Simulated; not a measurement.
# Charge state −1 of Sr_Zn in ZnS (F-43m), part 2 of 2

Wanted: the geometry of Sr_Zn at charge −1 in ZnS (F-43m), and the states that it brings. We take a cell of 54 host atoms with 1 Zn taken out and 1 Sr put in.

Plane-wave PAW DFT, r2SCAN; relaxation and single points of a defect supercell at fixed charge in a uniform background.

So far: Starting point; Relaxation, r2SCAN.

**3. Single point on the relaxed structure**

Level of this step: plane-wave PAW DFT, r2SCAN; single point of a charged defect supercell on the structure relaxed with r2SCAN; PAW set soft_1.

Defect states can disperse in a cell of this size, so the energy is taken again at a 2×2×2 shifted mesh, on the relaxed structure. This run also reports how far each state near the gap is spread, and the spin density at the nuclei.

The sampling is now a 2×2×2 shifted mesh.

File qm1_M1.point/input.yaml:

```yaml
crystal:
  checkpoint: "../qm1_M1.relax.run"
  host: checkpoint
total_charge: -1
basis:
  ecutwfc: 500
  xc_grid: 2
hamiltonian:
  xc: r2scan
  pseudopotentials: { kind: paw, paw: { folder: soft_1 } }
kpoints:
  mp_grid: { grid: [2, 2, 2], shift: [0.5, 0.5, 0.5] }
magnetization:
  spin_polarized: true
  initial_magnetization: 1
  spin_locking: { lock_magnetization: hard }
scf:
  occupations: { method: fermi_dirac, width: 0.01 }
  max_iter: 80
output:
  forces: true
  eigenvalues: true
  charged_corrections:
    epsilon: 6.09
    static_epsilon: 9.21
    defect_position: [0.666667, 0.333333, 0.666667]
  eigenstates: { localisation: true }
  populations: true
  efg: {}
  band_densities: [{ bands: [v1, v1] }, { bands: [c1, c1] }]
  write_density: true
  write_potential: true
  volumetric_format: npy
checkpoint:
  read: "../qm1_M1.relax.run"
  write: "../qm1_M1.point.run"
  compress: false
  write_wavefunctions: false
  write_every: 100000
```

Launch:

```console
$ dft run input.yaml --threads 4 --pin off --max-ram 15073MiB --backend cpu --events-out ev --progress --plain --runs-dir out
```

Numbers of over 12 decimals in the logs are rounded to 6 here.

Log:

```text
[...]
crystal.checkpoint: the structure is that of <dir>, a `relax` run, at its step 8: its result, under r2scan at a charge of -1 e; 54 atoms read, 0 with a starting moment; crystal.structure_sha256 for this input is
Sr: output.efg is read without spin–orbit coupling, which moves field gradients at and beside such atoms by some per cent and up to a factor of two; PAW files take it under magnetization.noncollinear and magnetization.spin_orbit
[...]
Crystal: 54 atoms, lattice volume = 1057.178 Å³
Basis set: ecut = 500 eV, 26813 PW (Γ), exchange–correlation on 180×180×180 points (8 copies of the dense FFT grid, shifted against one another)
Bands: 297, of which v1, the nominal top of the filled ones, is band 243 counted from 1 (242 counted from 0)
Symmetry: 1 space group operations
[...]
k-points: 4 of 8 (time reversal used)
[...]
Stability of the state it starts from, as read at its close in the collinear treatment: not read, because the mixer in use, unlike msr1, does not test its closes by its own steps (another_mixer); its run was given moments
Starting moments: Σ|m| = 1 μB on 54 of 54 sites; this step starts from the density that it was given
[...]
SCF iter  12: F=-114524.102140 eV  HF=-114524.102140 eV  |F-HF|=4.44e-9  |Δ(HF+E_count)|=   7.54e-9  Δρ=1.04e-6 (↑9.48e-7 ↓1.04e-6)  dr2=3.19e-8  dr2_τ=1.41e-10  dr2_m=2.39e-10  M=1.000 μB ∫|m|=1.014 μB  ethr=1.21e-11  ⟨swp⟩=8.9  Hψ=15424  notcnv=0
SCF 1 converged in 12 iterations: F = -114524.102140 eV  dr2 = 3.19e-8
[...]
this state was not tested for a lower state beside it, because the mixer in use, unlike msr1, does not test its closes by its own steps (another_mixer; see scf.mixing.algorithm and scf.lower_state_search)
SCF converged after 12 iterations
Magnetization: 1.0000 μB (243.0000 up, 242.0000 down)
Absolute magnetization: 1.0230 μB (∫|ρ↑−ρ↓|, with the PAW one-centre terms)
[...]
Per-site moments (μB) at R_I (Å): [(0.00611335, 0.961200), (0.00341, 0.946668), (0.00492137, 0.960307), [... 51 left out ...]
Free energy (F): -114524.102140 eV
[...]
Internal energy: -114524.100904 eV  (E = F + TS)
E sigma→0 (E₀):  -114524.101522 eV
Entropy (-TS):   -0.001236 eV (-0.023 meV/atom)
Fermi energy:    9.203849 (↑ 9.537307, ↓ 7.330154) eV
[...]
--- Forces (eV/Å), atoms counted from 1 ---
  atom   1  Zn     0.02669462     0.03026460     0.02548431
  atom   2  S     -0.04231156     0.04972189    -0.03843702
  [... 19 atoms left out ...]
  atom  22  S     -0.04838664    -0.04021127    -0.04821064
  [... 1 atom left out ...]
  atom  24  S      0.04004138     0.03290741    -0.03790527
  atom  25  Zn    -0.00451526     0.00826073     0.09918222
  [... 2 atoms left out ...]
  atom  28  S      0.03100651    -0.03360404     0.03567651
  atom  29  Zn     0.02491936     0.07267499     0.07209911
  [... 7 atoms left out ...]
  atom  37  Zn     0.00222296    -0.00481548     0.10218522
  [... 2 atoms left out ...]
  atom  40  S     -0.03992399     0.02777089     0.03856328
  atom  41  Zn     0.07641635     0.02468842     0.07213925
  [... 3 atoms left out ...]
  atom  45  Zn     0.06869350     0.07359767     0.02732725
  [... 1 atom left out ...]
  atom  47  Sr    -0.05631907    -0.06134472    -0.05450104
  [... 7 atoms left out ...]
  max |Σ_I F_I| component: 1.50e-3 eV/Å
--- PAW observables at the nuclei: V_zz in 10²¹ V/m², potentials from the cell's mean, atoms counted from 1 ---
  [... 42 lines on atoms farther from the defect left out ...]
  atom  22  S  V_zz =    -8.636873   η = 0.0005   by run symmetry: allowed
            electrostatic potential = -1633.533213 V   contact ρ = 19865.252635 e/Å³   contact ρ_s (e/Å³): all electrons +0.409576, valence +0.402475
  [... 2 lines on atoms farther from the defect left out ...]
  atom  24  S  V_zz =   -10.844139   η = 0.0610   by run symmetry: allowed
[...]
atom  25  Zn V_zz =    -1.577579   η = 0.2800   by run symmetry: allowed
[...]
atom  28  S  V_zz =   -10.837318   η = 0.0613   by run symmetry: allowed
[...]
atom  29  Zn V_zz =    +1.127236   η = 0.4466   by run symmetry: allowed
[...]
atom  37  Zn V_zz =    -1.586419   η = 0.3059   by run symmetry: allowed
[...]
atom  40  S  V_zz =   -10.850260   η = 0.0604   by run symmetry: allowed
[...]
atom  41  Zn V_zz =    +1.134306   η = 0.4339   by run symmetry: allowed
[...]
atom  45  Zn V_zz =    +1.138019   η = 0.4289   by run symmetry: allowed
[...]
atom  47  Sr V_zz =    +4.381568   η = 0.0062   by run symmetry: allowed
[...]
--- Charged-cell corrections in eV (Makov–Payne, q = -1.000 e, ε = 6.090 of the electrons, 9.210 with the ions) ---
[...]
E_corr1          = +0.335193  (monopole, q²α_M/2εL)
  F Makov-Payne    = n/a  (the rows are of the electrons' constant alone; dft place-levels tells what screens the charge)
[...]
--- Band table (eV; the first three rows and the last of 8) ---
[...]
[... further k-points left out ...]
--- Löwdin populations: 54 sites ---
  site symbol       q [e]    m [muB]
     0     Zn     10.6880     0.0135
     1      S      7.1381     0.0038
  [... 19 atoms left out ...]
    21      S      7.2001     0.0060
  [... 1 atom left out ...]
    23      S      7.2184     0.0068
    24     Zn     10.6766     0.0089
  [... 2 atoms left out ...]
    27      S      7.2184     0.0067
    28     Zn     10.6768     0.0080
  [... 7 atoms left out ...]
    36     Zn     10.6766     0.0089
  [... 2 atoms left out ...]
    39      S      7.2185     0.0068
    40     Zn     10.6769     0.0081
  [... 3 atoms left out ...]
    44     Zn     10.6769     0.0081
  [... 1 atom left out ...]
    46     Sr      8.4210     0.0173
  [... 7 atoms left out ...]
  spilling = 0.011988 (of n_electrons = 485.000000)
--- Band densities, each state counted as filled ---
  window                                       electrons  max residual (eV)  cut levels
  bands: [v1, v1]                    1.000000 + 1.000000             3.2e-4           0
  bands: [c1, c1]                    1.000000 + 1.000000             2.5e-4           0
```

Wall time 9 min (4 threads of Arm Neoverse V1, shared host); peak memory 8.1 GiB; 35 min of CPU time.

Under r2SCAN at a 2×2×2 shifted mesh the largest force component on this structure is 0.11 eV/Å, so it isn't at rest in these settings.

From eigenstates.tsv, first k-point; energies on the run's zero. The participation number counts the atoms that a state is spread over, of 54; bands count from 0.

```csv
spin,band,energy (eV),occupation,participation,largest share on,share
down,236,5.187,1.00,24.7,S2,0.07
down,237,5.308,1.00,16.2,S22,0.19
down,238,5.421,1.00,23.7,S28,0.12
down,239,5.422,1.00,23.7,S40,0.14
down,240,5.743,1.00,26.6,S28,0.09
down,241,5.744,1.00,26.6,S40,0.11
down,242,8.910,0.00,51.3,Zn1,0.03
down,243,9.608,0.00,42.2,Zn1,0.03
down,244,9.769,0.00,38.4,Zn21,0.07
down,245,9.889,0.00,49.0,Zn25,0.03
down,246,9.890,0.00,49.0,Zn37,0.03
up,237,5.293,1.00,16.2,S22,0.19
up,238,5.410,1.00,23.7,S28,0.12
up,239,5.410,1.00,23.7,S40,0.14
up,240,5.732,1.00,27.1,S28,0.09
up,241,5.733,1.00,27.0,S40,0.11
up,242,8.860,1.00,51.4,Zn1,0.03
up,243,9.566,0.06,41.8,Zn1,0.03
up,244,9.720,0.00,39.6,Zn21,0.07
up,245,9.848,0.00,48.7,Zn25,0.03
up,246,9.849,0.00,48.7,Zn41,0.03
up,247,9.867,0.00,43.2,Zn13,0.07
```

Löwdin populations of the atoms near the centre, and their excess over far atoms of the same element, which can also hold differences between inequivalent host sites (the log counts sites from 0):

```csv
atom,distance from the centre (Å),electrons,excess
Sr47,0.27,8.421,-
S22,2.48,7.200,0.061
S24,2.77,7.218,0.079
S40,2.77,7.219,0.079
S28,2.77,7.218,0.079
Zn41,3.81,10.677,-0.010
Zn29,3.81,10.677,-0.010
Zn45,3.81,10.677,-0.010
```

The atoms' spheres hold 0.32 of the 1 μB, none over 0.02 μB.

Isotropic hyperfine couplings from the contact spin densities (Fermi contact term with core polarisation, no dipolar part), the largest:

```csv
atom,isotope,distance from the centre (Å),contact spin density (e/Å³),A (MHz)
Zn13,67Zn,6.60,1.42,58.8
S42,33S,4.44,0.883,44.9
S46,33S,4.44,0.882,44.9
S30,33S,4.44,0.882,44.9
S54,33S,4.46,0.821,41.8
S44,33S,4.47,0.820,41.7
S12,33S,4.46,0.819,41.7
Zn7,67Zn,6.57,0.938,38.9
Zn17,67Zn,6.57,0.936,38.9
Zn49,67Zn,6.57,0.935,38.8
```

Valence density in the ac plane at fractional y = 0.333, through the centre, with atoms of Zn and Sr within 0.45 Å of it. It is the smooth field of the valence electrons, not physical close to the nuclei.

Ten steps, logarithmic in the rise over the least value, from '_' (0 e/Å³) to '@' (32 e/Å³), each cell a mean:
```
%%**--............==####==::............--####==............::**
----::....::::::::..::--::......::::......::::::....::::::::..::
....____....::::::....________............________....::::::::..
__________....::::....____________......______________..::::::..
______________........________________....______________........
..____________........______________..::----::____________......
==::__________..::==++--..__________..--======--..________..--++
@@##--..______..::**@@%%==..________..::========--..______..--##
%%##==............--##%%++::............--======--..____....::++
----::....::::::::..::----::....::::......::----::..............
......__....::::::::....____....::::::....____________....::::..
..________....::::::..__________..::::::..______________....::..
..____________........____________........________________......
..______________......______________........______________......
--..__________..::==++--..__________..--++++::..__________..--==
@@**::________..::**@@%%==..________..--##@@##--..________..==%%
@@##==............--##%%++::..........::==%%##==::..........::**
--==::....::::::::..::----::....::::::....::--::......::::::..::
............::::::......______..::::::::......____....::::::::..
__________....::::....__________....::::..____________..::::::..
______________........____________..........____________........
..____________....::..______________..::::..______________......
==..__________..--++**--..__________..--****--..__________::==++
@@++::________..--##@@%%--............--##@@%%--..________::++%%
```
Columns run along a (11.4 Å), rows up along c (11.4 Å). Atoms in or near the plane, at fractional coordinates: Zn at (0.00, 0.00), Zn at (0.00, 0.33), Zn at (0.01, 0.67), Zn at (0.33, 0.00), Zn at (0.33, 0.33), Zn at (0.33, 0.67), Zn at (0.67, 0.01), Zn at (0.67, 0.33), Sr at (0.68, 0.68).

Electrostatic potential energy in the ac plane at fractional y = 0.333, through the centre, with atoms of Zn and Sr within 0.45 Å of it. With pseudopotentials it is smooth inside the atoms' cores, unlike the true potential.

Values in eV, 13 rows by 16 columns, each cell a mean:
```
-41  -9   5   2  -6 -36 -17   5   2   3 -21 -30   1   3   2 -16
  5   6   6  -6   0   7   6   9   6   6   8   7   8   2  -8   4
  9  10  10   7   4   8  10  10   8   3   0   6   9   9   6   5
-22   5  10   6 -23 -29   2  10   7 -11 -55 -32   3   9   3 -28
-54 -16   7   5 -15 -53 -26   6   7   2 -38 -59 -13   7   6 -24
 -4  -1   5  -7   0  -1  -2   6  -2   1   5  -3   1   7   4   3
  8  10  10   5   2   8  10  10   6   2   8   9   9   9   6   4
  0  10  10   7 -11  -9   8  10   9  -4 -14   4  10  10   4 -10
-50  -4   9   7 -26 -58 -19   8   8  -9 -54 -37   4   9   3 -41
-27  -9   4  -4   1 -17 -14   5  -3  -1  -9 -20   2   1  -2  -4
  8   8   8  -1   0   8   9   9   4  -2   7   9   9   6  -4   4
  7  10  10   6  -3   3  10  10   9   0  -4   7  10  10   5  -1
-35   3   9   4 -36 -47  -5   9   8 -13 -54 -27   7   9  -1 -44
```
Columns run along a (11.4 Å; values clipped at the 3rd and 97th percentile), rows up along c (11.4 Å). Atoms in or near the plane, at fractional coordinates: Zn at (0.00, 0.00), Zn at (0.00, 0.33), Zn at (0.01, 0.67), Zn at (0.33, 0.00), Zn at (0.33, 0.33), Zn at (0.33, 0.67), Zn at (0.67, 0.01), Zn at (0.67, 0.33), Sr at (0.68, 0.68).

From the caveats of place-levels on the r2SCAN run of this state at a 2×2×2 shifted mesh, each cut to its opening words:

- charge −1 (1 μB): it parts from the run at its places by a charge that spreads by about 3.1 Å along one vector (1.6 Å or more is wide), by its potential at epsilon 6.09, taken [...]
- charge −1 (1 μB): a band-filling correction moves a carrier to the host's band edge, which changes its energy by -1.026 eV
- charge −1 (1 μB): its alignment with the host at atomic sites is doubtful: the mean over the far sites moves by +0.1044 eV from their farther parts to their nearer, more than [...]
- charge −1 (1 μB): its moments are held at its close (magnetization.spin_locking), by a field of 0.314 eV a Bohr magneton, and its energy and levels are of the state that this [...]
- charge −1 (1 μB): flagged: stability check not made

**4. Summary of results**

| Property | Result |
| --- | --- |
| charge | −1 |
| total moment | 1.00 μB, locked in the input |
| energy gained in the first finished relaxation of this state as set up | 3.96 eV, from the randomly displaced start |
| largest displacement from the ideal sites | 0.44 Å |
| neighbours of Sr47 | S 2.69, S 2.70, S 2.70, S 2.75, Zn 3.69, Zn 3.69, Zn 3.69 Å |
| move of Sr47 off its site | 0.27 Å |
| states at the filling edge | highest filled above lowest empty |

**Reading.** At charge −1 the cell relaxes by 3.96 eV from its start (a figure that depends in part on that start) in its first finished relaxation; after the last one (r2SCAN) atoms stand up to 0.44 Å from the ideal sites. place-levels (r2SCAN) holds charge −1 at 1 μB, and puts (0/−1) at 2.73 eV (with band filling) above the valence top, with a gap of 2.70 eV. The energy fell by 3.961 eV from the randomly displaced start; against the sites as typed, S40 ends farthest off, by 0.44 Å, once the mean shift is taken out. Against a neutral run at the same places, place-levels reads the difference in charge as wide (3.14 Å where it is widest against the cell, wide from 1.62 Å); the carrier so read can be that of either run. Under r2SCAN at a 2×2×2 shifted mesh, the highest filled level lies above the lowest empty one, over k-points or spin channels, under a smearing of 0.01 eV. Under r2SCAN at a 2×2×2 shifted mesh, the place-levels run that reads this state adds a band-filling term of -1.03 eV, which it does where it finds carriers beyond a band edge of the host. Under r2SCAN the spin or a carrier reads as spread out; as far as it is, those hyperfine couplings shrink as the cell grows and aren't those of a centre alone. Limits: r2SCAN makes the gap too small and tends to spread out bound carriers; force components of up to 0.11 eV/Å remain in a run at the final settings.

[Logs are printed without paths, hosts, clocks, repeated set-up lines and the standing remarks that a program may print on its own settings, such as how far it seeks lower states.]

[Hosts, paths, dates, database ids (printed as entryN), source tags and the programs' standing remarks are cut or masked in the printed files.]

[A defect's name tells the site on which it was built; relaxed atoms can leave that site.]

[For some hosts the program warned that the k-mesh of the response run may be too coarse for force constants and the static dielectric constant; such warnings are not shown here.]
